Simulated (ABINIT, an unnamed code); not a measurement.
# CuI (Marshite): one GW calculation in two programs, part 2 of 2

Aim: repeat a many-body step on CuI (Marshite) in a second program.

ABINIT 10.8.3 and the unnamed code; PBE and many-body steps on it, plane waves. Known limits of the many-body steps: not at the basis limit; d shell near the gap, gap tends to lie low; no spin-orbit coupling.

So far. Step 4 (ABINIT, norm-conserving, Godby-Needs plasmon pole): The gap on the mesh goes from 1.09 eV to 1.57 eV, a correction of +0.48 eV. Step 5 (unnamed code, norm-conserving, Godby-Needs plasmon pole): Against G0W0 in ABINIT (4×4×4 mesh, 425 bands, screening to 283 eV, Godby-Needs plasmon pole), the gap moves by +0.054 eV.

The database entry behind the starting cell differs from later determinations by our own check (about 0.15 % long (mineral sample)), so it need not match the best structure at ambient conditions.

In doubt: one-shot GW on d or f shells is unsure (step 6), so the values of those runs are not to be relied on; a PseudoDojo file used here is known to give poor structures and forces (steps 2, 3, 4, 5, 7), which bears on pressures, cells, forces and phonons.

### 6. The unnamed code, PAW, contour deformation

This step: G0W0 on PBE, plane waves, PAW.

Contents of input.yaml:

```yaml
crystal:
  lattice:
    - [0.0, 3.0315, 3.0315]
    - [3.0315, 0.0, 3.0315]
    - [3.0315, 3.0315, 0.0]
  atoms:
    - { symbol: Cu, position: [0.25, 0.25, 0.25] }
    - { symbol: I, position: [0.0, 0.0, 0.0] }
kpoints:
  mp_grid: { grid: [4, 4, 4] }
hamiltonian:
  xc: pbe
scf:
  occupations: { method: fixed }
gw:
  n_empty_bands: 412
  ecut_chi: 283.0
  qp_bands: [v2, c2]
  qp_kpoints: [[0.0, 0.0, 0.0]]
  screening: { model: contour_deformation }
```

The run is started by

```bash
> dft run input.yaml --threads 8 --pin off --max-ram 14745MiB --backend cpu --events-out ev --progress --plain --runs-dir out
```

Numbers of over 12 decimals in the logs are rounded to 6 here.

Log:

```text
[...]
Crystal: 2 atoms, lattice volume = 55.719 Å³
Basis set: ecut = 420 eV, 1067 PW (Γ)
Bands: 22, of which v1, the nominal top of the filled ones, is band 18 counted from 1 (17 counted from 0)
Symmetry: 24 space group operations
[...]
k-points: 8 of 64 (time reversal used)
[...]
SCF iter   1: F=—  HF=-14138.331842 eV  |F-HF|=—  |Δ(HF+E_count)|=         —  Δρ=1.70e-3  dr2=9.33e-4  ethr=1.77e-3  ⟨swp⟩=5.0  Hψ=719  notcnv=0  defer=11
[...]
SCF iter   6: F=-14138.331692 eV  HF=-14138.331692 eV  |F-HF|=3.43e-8  |Δ(HF+E_count)|=   6.14e-7  Δρ=3.63e-6  dr2=6.50e-9  ethr=2.78e-10  ⟨swp⟩=6.1  Hψ=630  notcnv=0
SCF 1 converged in 6 iterations: F = -14138.331692 eV  dr2 = 6.50e-9
[...]
NSCF: frozen V_eff on 8 k-points
G₀W₀ screening: q 1/8
[... further progress lines ...]
[...]
SCF converged after 6 iterations
Free energy (F): -14138.331692 eV
[...]
Internal energy: -14138.331692 eV  (E = F + TS)
E sigma→0 (E₀):  -14138.331692 eV
Fermi energy:    8.168152 eV
[...]
--- Band table (eV; the first three rows and the last of 8) ---
  k-point 0: bands = [... 14 lower, 6.3142, 8.1682, 8.1682, 8.1682, 9.2866, 13.0372, 13.0372, 13.0372]
  k-point 1: bands = [... 14 lower, 6.3052, 6.8932, 7.7964, 7.7964, 10.4191, 13.5934, 13.5934, 13.6378]
  k-point 2: bands = [... 14 lower, 6.3428, 6.3878, 7.4574, 7.4574, 10.3047, 13.5813, 13.5813, 15.5510]
  k-point 7: bands = [... 14 lower, 6.2657, 6.3973, 6.5665, 6.9083, 12.6499, 12.8188, 14.1741, 14.5533]
--- G₀W₀: contour deformation, 8 samples at zero and on the imaginary axis and 2 off it, 64 q-points, 412 empty bands' worth ---
[...]
0    17      8.1682   -35.9175     5.4379   -29.8332  0.6998     7.4971     7.5218  root
     0    18      8.1682   -35.9175     5.4379   -29.8332  0.6998     7.4971     7.5218  root
     0    19      9.2866    -8.0614    -4.3267   -12.5033  0.7726     9.4022     9.4018  root
     0    20     13.0372    -6.6460    -4.3286   -11.1429  0.7534    13.2066    13.2054  root
```

It took 1.8 min on 8 threads of Arm Neoverse V1, shared host; peak memory 1.9 GiB; 13 min of CPU time.

This step gave:

```
G0W0 gap on the points computed : 1.880 eV
starting gap on the mesh        : 1.118 eV
Z at the valence top            : 0.6998
Z at the conduction bottom      : 0.7726
k of the valence top            : 0, 0, 0
k of the conduction bottom      : 0, 0, 0
gap by the linearised equation  : 1.905 eV
```

Against G0W0 in ABINIT (4×4×4 mesh, 425 bands, screening to 283 eV, Godby-Needs plasmon pole), the gap moves by +0.311 eV.

### 7. The unnamed code, norm-conserving, contour deformation

This step: G0W0 on PBE, plane waves, norm-conserving pseudopotentials.

Edit input.yaml of step 6 so:

```diff
@@ -12,2 +12,3 @@
   xc: pbe
+  pseudopotentials: { kind: nc, accuracy: standard }
 scf:
@@ -20 +21,4 @@
   screening: { model: contour_deformation }
+  pair_densities: pseudo
+basis:
+  ecutwfc: 1142.88
```

Log:

```text
[...]
Crystal: 2 atoms, lattice volume = 55.719 Å³
Basis set: ecut = 1142.88 eV, 4909 PW (Γ)
Bands: 17, of which v1, the nominal top of the filled ones, is band 13 counted from 1 (12 counted from 0)
Symmetry: 24 space group operations
[...]
k-points: 8 of 64 (time reversal used)
[...]
k-point 7: bands = [... 9 lower, 4.9545, 5.0870, 5.2593, 5.5980, 11.3124, 11.4927, 12.8403, 13.2295]
[...]
0    12      6.8530   -30.0747     4.8888   -24.6024  0.6996     6.2494     6.2694  root
     0    13      6.8530   -30.0747     4.8888   -24.6024  0.6996     6.2494     6.2694  root
     0    14      7.9421    -5.7322    -4.2387    -9.9704  0.7682     7.9416     7.9416  root
     0    15     11.7075    -5.5936    -4.3593    -9.9862  0.7492    11.7408    11.7407  root
[key lines of the parts left out:]
SCF converged after 7 iterations
Free energy (F): -5511.891450 eV
Fermi energy:    6.852958 eV
```

Elapsed: 1.7 min, on 8 threads; peak memory 5.2 GiB; 13 min of CPU time.

Numbers from this step:

* G0W0 gap on the points computed: 1.672 eV
* starting gap on the mesh: 1.089 eV
* k of the valence top: 0, 0, 0
* k of the conduction bottom: 0, 0, 0
* gap by the linearised equation: 1.692 eV

Against G0W0 in the unnamed code (4×4×4 mesh, 430 bands, screening to 283 eV, contour deformation), the gap moves by −0.208 eV.

### 8. The runs together

Times are wall times on the hardware named with each run, good to a factor of about two. A run's time includes the screening step that it read.

| run | mesh | bands | screening cutoff (eV) | DFT gap (eV) | gap on the mesh (eV) | direct (eV) | ε∞ used | time |
| --- | --- | --- | --- | --- | --- | --- | --- | --- |
| ABINIT, norm-conserving, Godby-Needs plasmon pole | 4×4×4 | 425 | 283 | 1.093 | 1.569 | 1.569 | 10.21 | - |
| unnamed code, norm-conserving, Godby-Needs plasmon pole | 4×4×4 | 425 | 283 | 1.089 | 1.623 | - | 9.62 | 52 s |
| unnamed code, PAW, contour deformation | 4×4×4 | 430 | 283 | 1.118 | 1.880 | - | 9.38 | 1.8 min |
| unnamed code, norm-conserving, contour deformation | 4×4×4 | 425 | 283 | 1.089 | 1.672 | - | 9.62 | 1.7 min |

### 9. Outcome

```
ABINIT, norm-conserving, Godby-Needs plasmon pole : 1.569 eV
unnamed code, norm-conserving, Godby-Needs plasmon pole : 1.623 eV
unnamed code, PAW, contour deformation                  : 1.880 eV
unnamed code, norm-conserving, contour deformation      : 1.672 eV
known limits                                      : not at the basis limit; d shell near the gap, gap tends to lie low; no spin-orbit coupling
```

**Reading.** The unnamed code, norm-conserving, Godby-Needs plasmon pole lies +0.054 eV from ABINIT, norm-conserving, Godby-Needs plasmon pole; the starts differ by −0.004 eV and the shifts by +0.058 eV. The unnamed code, PAW, contour deformation lies +0.311 eV from ABINIT, norm-conserving, Godby-Needs plasmon pole; the starts differ by +0.025 eV and the shifts by +0.285 eV. The unnamed code solves the quasiparticle equation for its root while ABINIT linearises it; linearised, the unnamed code gives 1.905 eV, +0.336 eV from ABINIT. The unnamed code, norm-conserving, contour deformation lies +0.103 eV from ABINIT, norm-conserving, Godby-Needs plasmon pole; the starts differ by −0.004 eV and the shifts by +0.107 eV. The unnamed code solves the quasiparticle equation for its root while ABINIT linearises it; linearised, the unnamed code gives 1.692 eV, +0.123 eV from ABINIT. Rows with PAW differ in potentials and in the treatment of core-valence exchange; only pairs with norm-conserving files and the same frequency model test the programs themselves. The unnamed code builds its density on the GW mesh itself and its time holds the whole chain; ABINIT read a density from a denser mesh. Bands and cutoff are finite, so the gap is not at the basis limit. The miss can reach some tenths of an eV and take either sign; the mesh is an error of its own. In the G0W0 runs levels were corrected at 1 k point alone, so a gap called «on the mesh» is the least over those, and an edge elsewhere would be missed. A d shell, filled or nearly so, lies near the gap. One-shot GW converges very slowly in bands there, not always from below, and on a semilocal start the gap tends to come out low; starts rich in exact exchange can overshoot instead. The many-body steps are scalar-relativistic: spin-orbit coupling is not in them.

[Paths, hosts, dates, memory and timing lines, banners, echoed tables and standing remarks are left out of the program output.]

[Logs are printed without paths, hosts, clocks, repeated set-up lines and the standing remarks that a program may print on its own settings, such as how far it seeks lower states.]

[Runs of the session that timed out or met a known fault of the program may be left out.]

[Hosts, paths, dates, database ids (printed as entryN), source tags and the programs' standing remarks are cut or masked in the printed files.]

[G0W0 gaps are taken among the corrected bands and points alone; a level outside them can change the order at an edge.]

[Where the unnamed code stands beside ABINIT at settings called matched, ABINIT's density can come from a denser mesh and the files from another edition; pairs whose starting gaps differed by over 0.03 eV were left out, so agreement reads better than it is.]
